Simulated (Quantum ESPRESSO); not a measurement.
# NbRu: parallel and opposed starts

A self-consistent run ends on one state, which hangs on the start. Several orders of NbRu are started in Quantum ESPRESSO and their energies compared.

Calculated with Quantum ESPRESSO 7.5; PBE; plane waves with unnamed-code NC SR PBE potentials, no spin-orbit coupling.

## Step 1: The structure

The structure is cubic, space group Pm-3m (No. 221). The conventional cell has a = 3.184 Å, b = 3.184 Å, c = 3.184 Å, α = 90.00°, β = 90.00°, γ = 90.00°. Nb has 8 Ru at 2.76 Å nearest. Nearest to Ru lie 8 Nb at 2.76 Å. Farther neighbours are not listed.

The cell comes from the Crystallography Open Database.

## Step 2: Run 1 (ferro ++)

The signs are those of the starting moments on the seeded atoms, the atoms that are given a moment.

pw.in reads:

```
&CONTROL
  calculation = 'scf'
  prefix = 'pwscf'
  outdir = './tmp'
  pseudo_dir = './pseudo'
  disk_io = 'nowf'
/
&SYSTEM
  ibrav = 0
  celldm(1) = 8
  nat = 2
  ntyp = 2
  ecutwfc = 84
  nbnd = 23
  occupations = 'smearing'
  smearing = 'fd'
  degauss = 0.00999582
  nspin = 2
  starting_magnetization(1) = 0.0769
  starting_magnetization(2) = 0.0938
/
&ELECTRONS
  conv_thr = 4d-09
  electron_maxstep = 150
  mixing_beta = 0.3
/
ATOMIC_SPECIES
Nb     92.9064 Nb.upf
Ru    101.0700 Ru.upf
CELL_PARAMETERS alat
   0.7521109976011    0.0000000000000    0.0000000000000
   0.0000000000000    0.7521109976011    0.0000000000000
   0.0000000000000    0.0000000000000    0.7521109976011
ATOMIC_POSITIONS crystal
Nb      0.0000000000    0.0000000000    0.0000000000
Ru      0.5000000000    0.5000000000    0.5000000000
K_POINTS automatic
8 8 8 0 0 0
```

Command:

```sh
> OMP_NUM_THREADS=1 mpirun -n 4 pw.x -nk 4 -in pw.in > pw.out
```

Log:

```text
Program PWSCF v.7.5 starts

     Message from routine setup:
     using ibrav=0 with symmetry is DISCOURAGED, use correct ibrav instead

     K-points division:     npool     =       4
     Subspace diagonalization in iterative solution of the eigenvalue problem:

     G-vector sticks info
     --------------------
     sticks:   dense  smooth     PW     G-vecs:    dense   smooth      PW
     Sum         973     973    293                22743    22743    3743

     Using Slab Decomposition

     bravais-lattice index     =            0
     lattice parameter (alat)  =       8.0000  a.u.
     unit-cell volume          =     217.8290 (a.u.)^3
     number of atoms/cell      =            2
     number of atomic types    =            2
     number of electrons       =        29.00
     number of Kohn-Sham states=           23
     kinetic-energy cutoff     =      84.0000  Ry
     charge density cutoff     =     336.0000  Ry
     scf convergence threshold =      4.0E-09
     mixing beta               =       0.3000
     number of iterations used =            8  plain     mixing
     Exchange-correlation= PBE
                           (   1   4   3   4   0   0   0)

     celldm(1)=   8.000000  celldm(2)=   0.000000  celldm(3)=   0.000000
     celldm(4)=   0.000000  celldm(5)=   0.000000  celldm(6)=   0.000000

     crystal axes: (cart. coord. in units of alat)
               a(1) = (   0.752111   0.000000   0.000000 )
               a(2) = (   0.000000   0.752111   0.000000 )
               a(3) = (   0.000000   0.000000   0.752111 )

     reciprocal axes: (cart. coord. in units 2 pi/alat)
               b(1) = (  1.329591  0.000000  0.000000 )
               b(2) = (  0.000000  1.329591  0.000000 )
               b(3) = (  0.000000  0.000000  1.329591 )

     PseudoPot. # 1 for Nb read from file:
     Nb.upf
     Pseudo is Norm-conserving + core correction, Zval = 13.0
    unnamed make-channels, of a published file: Generated using ONCVPSP code by D. R.
     Using radial grid of 1680 points,  7 beta functions with:
                l(1) =   0
                l(2) =   0
                l(3) =   1
                l(4) =   1
                l(5) =   2
                l(6) =   2
                l(7) =   3

     PseudoPot. # 2 for Ru read from file:
     Ru.upf
     Pseudo is Norm-conserving + core correction, Zval = 16.0
    unnamed make-channels, of a published file: Generated using ONCVPSP code by D. R.
     Using radial grid of 1584 points,  6 beta functions with:
                l(1) =   0
                l(2) =   0
                l(3) =   1
                l(4) =   1
                l(5) =   2
                l(6) =   2

     atomic species   valence    mass     pseudopotential
     Nb               13.00    92.90640     Nb( 1.00)
     Ru               16.00   101.07000     Ru( 1.00)

     Starting magnetic structure
     atomic species   magnetization
     Nb              0.077
     Ru              0.094

     48 Sym. Ops., with inversion, found

   Cartesian axes

     site n.     atom                  positions (alat units)
         1        Nb     tau(   1) = (   0.0000000   0.0000000   0.0000000  )
         2        Ru     tau(   2) = (   0.3760555   0.3760555   0.3760555  )

     number of k points=    35  Fermi-Dirac smearing, width (Ry)=  0.0100
                       cart. coord. in units 2pi/alat
        k(    1) = (   0.0000000   0.0000000   0.0000000), wk =   0.0019531
        k(    2) = (   0.0000000   0.0000000   0.1661989), wk =   0.0117188
        k(    3) = (   0.0000000   0.0000000   0.3323977), wk =   0.0117188
        k(    4) = (   0.0000000   0.0000000   0.4985966), wk =   0.0117188
        k(    5) = (   0.0000000   0.0000000  -0.6647955), wk =   0.0058594
        [... 30 further k-points ...]

     Dense  grid:    22743 G-vectors     FFT dimensions: (  36,  36,  36)

     Generating pointlists ...
     new r_m :   0.2687 (alat units)  2.1494 (a.u.) for type    1
     new r_m :   0.2687 (alat units)  2.1494 (a.u.) for type    2

     Initial potential from superposition of free atoms

     starting charge      28.9969, renormalised to      29.0000
     Starting wfcs are   20 randomized atomic wfcs +    3 random wfcs

     Self-consistent Calculation

     iteration #  1     ecut=    84.00 Ry     beta= 0.30
     Davidson diagonalization with overlap
     ethr =  1.00E-02,  avg # of iterations =  3.9

     Threshold (ethr) on eigenvalues was too large:
     Diagonalizing with lowered threshold

     Davidson diagonalization with overlap
     ethr =  8.35E-04,  avg # of iterations =  1.1

     total energy              =    -334.93428384 Ry
     estimated scf accuracy    <       0.24763505 Ry

     total magnetization       =     0.77 Bohr mag/cell
     absolute magnetization    =     0.78 Bohr mag/cell

     iteration #  2     ecut=    84.00 Ry     beta= 0.30
     Davidson diagonalization with overlap
     ethr =  8.54E-04,  avg # of iterations =  1.2

     total energy              =    -334.92867338 Ry
     estimated scf accuracy    <       0.07321370 Ry

     total magnetization       =     0.72 Bohr mag/cell
     absolute magnetization    =     0.72 Bohr mag/cell

     iteration #  3     ecut=    84.00 Ry     beta= 0.30
     Davidson diagonalization with overlap
     ethr =  2.52E-04,  avg # of iterations =  2.1

     total energy              =    -334.93418071 Ry
     estimated scf accuracy    <       0.08270930 Ry

     total magnetization       =     0.62 Bohr mag/cell
     absolute magnetization    =     0.63 Bohr mag/cell

     [... further iterations left out ...]

     iteration # 13     ecut=    84.00 Ry     beta= 0.30
     Davidson diagonalization with overlap
     ethr =  7.68E-09,  avg # of iterations =  2.0

     total energy              =    -334.94624679 Ry
     estimated scf accuracy    <       0.00000003 Ry

     total magnetization       =    -0.00 Bohr mag/cell
     absolute magnetization    =     0.00 Bohr mag/cell

     iteration # 14     ecut=    84.00 Ry     beta= 0.30
     Davidson diagonalization with overlap
     ethr =  1.15E-10,  avg # of iterations =  3.0

     total energy              =    -334.94624666 Ry
     estimated scf accuracy    <       0.00000001 Ry

     total magnetization       =     0.00 Bohr mag/cell
     absolute magnetization    =     0.00 Bohr mag/cell

     iteration # 15     ecut=    84.00 Ry     beta= 0.30
     Davidson diagonalization with overlap
     ethr =  3.99E-11,  avg # of iterations =  3.2

     total energy              =    -334.94624680 Ry
     estimated scf accuracy    <          5.8E-09 Ry

     total magnetization       =    -0.00 Bohr mag/cell
     absolute magnetization    =     0.00 Bohr mag/cell

     iteration # 16     ecut=    84.00 Ry     beta= 0.30
     Davidson diagonalization with overlap
     ethr =  1.99E-11,  avg # of iterations =  2.8

     Magnetic moment per site  (integrated on atomic sphere of radius R)
     atom   1 (R=0.269)  charge= 10.5309  magn= -0.0000
     atom   2 (R=0.269)  charge= 14.2755  magn=  0.0001

     End of self-consistent calculation

     [... lines left out ...]
     the Fermi energy is    20.6650 ev

!    total energy              =    -334.94624687 Ry
     estimated scf accuracy    <          2.8E-10 Ry
     smearing contrib. (-TS)   =      -0.01311908 Ry
     internal energy E=F+TS    =    -334.93312779 Ry

     The total energy is F=E-TS. E is the sum of the following terms:
     one-electron contribution =     -58.75704156 Ry
     hartree contribution      =      47.58664347 Ry
     xc contribution           =     -67.90674614 Ry
     ewald contribution        =    -255.85598356 Ry

     total magnetization       =     0.00 Bohr mag/cell
     absolute magnetization    =     0.00 Bohr mag/cell

     convergence has been achieved in  16 iterations

=------------------------------------------------------------------------------=
   JOB DONE.
=------------------------------------------------------------------------------=
```

Wall time 16 s (4 MPI ranks of Intel Xeon Platinum 8559C (Emerald Rapids), shared host); peak memory 0.35 GiB.

Spin moment in the atom's sphere by atom:

```tsv
atom	spin moment in the atom's sphere (μB)
Nb1	0.0000
Ru2	0.0001
```

Read from the output:

- smearing term TS: 0.1785 eV
- magnetization: 0 μB
- absolute magnetization: 0 μB
- final state: non-magnetic

## Step 3: Run 2 (antiferro q=(0,0,1/2) +−+−)

This order needs a doubled cell of 4 atoms. The wavevector q is in fractions of the reciprocal vectors of the crystal's primitive cell, as the cells of these inputs are built from it; moments change sign between cells as cos(2π q·R).

pw.in reads:

```
&CONTROL
  calculation = 'scf'
  prefix = 'pwscf'
  outdir = './tmp'
  pseudo_dir = './pseudo'
  disk_io = 'nowf'
/
&SYSTEM
  ibrav = 0
  celldm(1) = 8
  nat = 4
  ntyp = 4
  ecutwfc = 84
  nbnd = 38
  occupations = 'smearing'
  smearing = 'fd'
  degauss = 0.00999582
  nspin = 2
  starting_magnetization(1) = 0.0769
  starting_magnetization(2) = -0.0769
  starting_magnetization(3) = 0.0938
  starting_magnetization(4) = -0.0938
/
&ELECTRONS
  conv_thr = 8d-09
  electron_maxstep = 150
  mixing_beta = 0.3
/
ATOMIC_SPECIES
Nb1    92.9064 Nb.upf
Nb2    92.9064 Nb.upf
Ru1   101.0700 Ru.upf
Ru2   101.0700 Ru.upf
CELL_PARAMETERS alat
   0.7521109976011    0.0000000000000    0.0000000000000
   0.0000000000000    0.7521109976011    0.0000000000000
   0.0000000000000    0.0000000000000    1.5042219952021
ATOMIC_POSITIONS crystal
Nb1     0.0000000000    0.0000000000    0.0000000000
Nb2     0.0000000000    0.0000000000    0.5000000000
Ru1     0.5000000000    0.5000000000    0.2500000000
Ru2     0.5000000000    0.5000000000    0.7500000000
K_POINTS automatic
8 8 4 0 0 0
```

Log:

```text
[banner, memory and clock lines left out]
Program PWSCF v.7.5 starts

     Message from routine setup:
     using ibrav=0 with symmetry is DISCOURAGED, use correct ibrav instead

     bravais-lattice index     =            0
     lattice parameter (alat)  =       8.0000  a.u.
     unit-cell volume          =     435.6581 (a.u.)^3
     number of atoms/cell      =            4
     number of atomic types    =            4
     number of electrons       =        58.00
     number of Kohn-Sham states=           38
     kinetic-energy cutoff     =      84.0000  Ry
     charge density cutoff     =     336.0000  Ry
     scf convergence threshold =      8.0E-09
     mixing beta               =       0.3000
     number of iterations used =            8  plain     mixing
     Exchange-correlation= PBE
                           (   1   4   3   4   0   0   0)

     celldm(1)=   8.000000  celldm(2)=   0.000000  celldm(3)=   0.000000
     celldm(4)=   0.000000  celldm(5)=   0.000000  celldm(6)=   0.000000

     crystal axes: (cart. coord. in units of alat)
               a(1) = (   0.752111   0.000000   0.000000 )
               a(2) = (   0.000000   0.752111   0.000000 )
               a(3) = (   0.000000   0.000000   1.504222 )

     reciprocal axes: (cart. coord. in units 2 pi/alat)
               b(1) = (  1.329591  0.000000  0.000000 )
               b(2) = (  0.000000  1.329591  0.000000 )
               b(3) = (  0.000000  0.000000  0.664795 )

     PseudoPot. # 1 for Nb read from file:
     Nb.upf
     Pseudo is Norm-conserving + core correction, Zval = 13.0
    unnamed make-channels, of a published file: Generated using ONCVPSP code by D. R.

     PseudoPot. # 2 for Nb read from file:
     Nb.upf
     Pseudo is Norm-conserving + core correction, Zval = 13.0
    unnamed make-channels, of a published file: Generated using ONCVPSP code by D. R.

     PseudoPot. # 3 for Ru read from file:
     Ru.upf
     Pseudo is Norm-conserving + core correction, Zval = 16.0
    unnamed make-channels, of a published file: Generated using ONCVPSP code by D. R.

     PseudoPot. # 4 for Ru read from file:
     Ru.upf
     Pseudo is Norm-conserving + core correction, Zval = 16.0
    unnamed make-channels, of a published file: Generated using ONCVPSP code by D. R.

     atomic species   valence    mass     pseudopotential
     Nb1              13.00    92.90640     Nb( 1.00)
     Nb2              13.00    92.90640     Nb( 1.00)
     Ru1              16.00   101.07000     Ru( 1.00)
     Ru2              16.00   101.07000     Ru( 1.00)

     Starting magnetic structure
     atomic species   magnetization
     Nb1             0.077
     Nb2            -0.077
     Ru1             0.094
     Ru2            -0.094

      8 Sym. Ops. (no inversion) found

   Cartesian axes

     site n.     atom                  positions (alat units)
         1        Nb1    tau(   1) = (   0.0000000   0.0000000   0.0000000  )
         2        Nb2    tau(   2) = (   0.0000000   0.0000000   0.7521110  )
         3        Ru1    tau(   3) = (   0.3760555   0.3760555   0.3760555  )
         4        Ru2    tau(   4) = (   0.3760555   0.3760555   1.1281665  )

     number of k points=    45  Fermi-Dirac smearing, width (Ry)=  0.0100
                       cart. coord. in units 2pi/alat
        k(    1) = (   0.0000000   0.0000000   0.0000000), wk =   0.0039062
        k(    2) = (   0.0000000   0.0000000   0.1661989), wk =   0.0078125
        k(    3) = (   0.0000000   0.0000000  -0.3323977), wk =   0.0039062
        k(    4) = (   0.0000000   0.1661989   0.0000000), wk =   0.0156250
        k(    5) = (   0.0000000   0.1661989   0.1661989), wk =   0.0312500
        [... 40 further k-points ...]

     Dense  grid:    45395 G-vectors     FFT dimensions: (  36,  36,  72)

     Generating pointlists ...
     new r_m :   0.2687 (alat units)  2.1494 (a.u.) for type    1
     new r_m :   0.2687 (alat units)  2.1494 (a.u.) for type    2
     new r_m :   0.2687 (alat units)  2.1494 (a.u.) for type    3
     new r_m :   0.2687 (alat units)  2.1494 (a.u.) for type    4

     Initial potential from superposition of free atoms

     starting charge      57.9938, renormalised to      58.0000
     Starting wfcs are   40 randomized atomic wfcs

     Self-consistent Calculation

     iteration #  1     ecut=    84.00 Ry     beta= 0.30
     Davidson diagonalization with overlap
     ethr =  1.00E-02,  avg # of iterations =  3.2

     Threshold (ethr) on eigenvalues was too large:
     Diagonalizing with lowered threshold

     Davidson diagonalization with overlap
     ethr =  7.23E-04,  avg # of iterations =  2.7

     total energy              =    -669.87526716 Ry
     estimated scf accuracy    <       0.46649600 Ry

     total magnetization       =    -0.00 Bohr mag/cell
     absolute magnetization    =     1.73 Bohr mag/cell

     iteration #  2     ecut=    84.00 Ry     beta= 0.30
     Davidson diagonalization with overlap
     ethr =  8.04E-04,  avg # of iterations =  1.6

     total energy              =    -669.85021302 Ry
     estimated scf accuracy    <       0.15734285 Ry

     total magnetization       =     0.00 Bohr mag/cell
     absolute magnetization    =     1.61 Bohr mag/cell

     [... further iterations left out ...]

     iteration # 18     ecut=    84.00 Ry     beta= 0.30
     Davidson diagonalization with overlap
     ethr =  3.57E-10,  avg # of iterations =  1.8

     total energy              =    -669.89249373 Ry
     estimated scf accuracy    <       0.00000002 Ry

     total magnetization       =     0.00 Bohr mag/cell
     absolute magnetization    =     0.00 Bohr mag/cell

     iteration # 19     ecut=    84.00 Ry     beta= 0.30
     Davidson diagonalization with overlap
     ethr =  3.13E-11,  avg # of iterations =  3.7

     Magnetic moment per site  (integrated on atomic sphere of radius R)
     atom   1 (R=0.269)  charge= 10.5309  magn= -0.0001
     atom   2 (R=0.269)  charge= 10.5308  magn=  0.0001
     atom   3 (R=0.269)  charge= 14.2755  magn= -0.0000
     atom   4 (R=0.269)  charge= 14.2755  magn=  0.0001

     End of self-consistent calculation

     [... lines left out ...]
     the Fermi energy is    20.6650 ev

!    total energy              =    -669.89249375 Ry
     estimated scf accuracy    <          2.8E-09 Ry
     smearing contrib. (-TS)   =      -0.02623815 Ry
     internal energy E=F+TS    =    -669.86625560 Ry

     The total energy is F=E-TS. E is the sum of the following terms:
     one-electron contribution =    -117.51416645 Ry
     hartree contribution      =      95.17338696 Ry
     xc contribution           =    -135.81350898 Ry
     ewald contribution        =    -511.71196712 Ry

     total magnetization       =     0.00 Bohr mag/cell
     absolute magnetization    =     0.00 Bohr mag/cell

     convergence has been achieved in  19 iterations
```

Elapsed: 94 s, on 4 MPI ranks; peak memory 0.71 GiB.

Spin moment in the atom's sphere by atom:

```tsv
atom	spin moment in the atom's sphere (μB)
Nb1	-0.0001
Nb2	0.0001
Ru3	0.0000
Ru4	0.0001
```

Numbers from this step:

| Quantity | Value |
| --- | --- |
| smearing term TS | 0.3570 eV |
| magnetization | 0 μB |
| absolute magnetization | 0 μB |
| final state | non-magnetic |

[end of part 1 of 2]

[Logs and program files are shortened in this print: banners, set-up blocks, solver, clock and traceback lines can be left out without a mark of their own.]

[Logs are printed without paths, hosts, clocks, repeated set-up lines and the standing remarks that a program may print on its own settings, such as how far it seeks lower states.]

[Hosts, paths, dates, database ids (printed as entryN), source tags and the programs' standing remarks are cut or masked in the printed files.]

[Where a cell is said to come from a database of computed structures, the database is the Materials Project.]
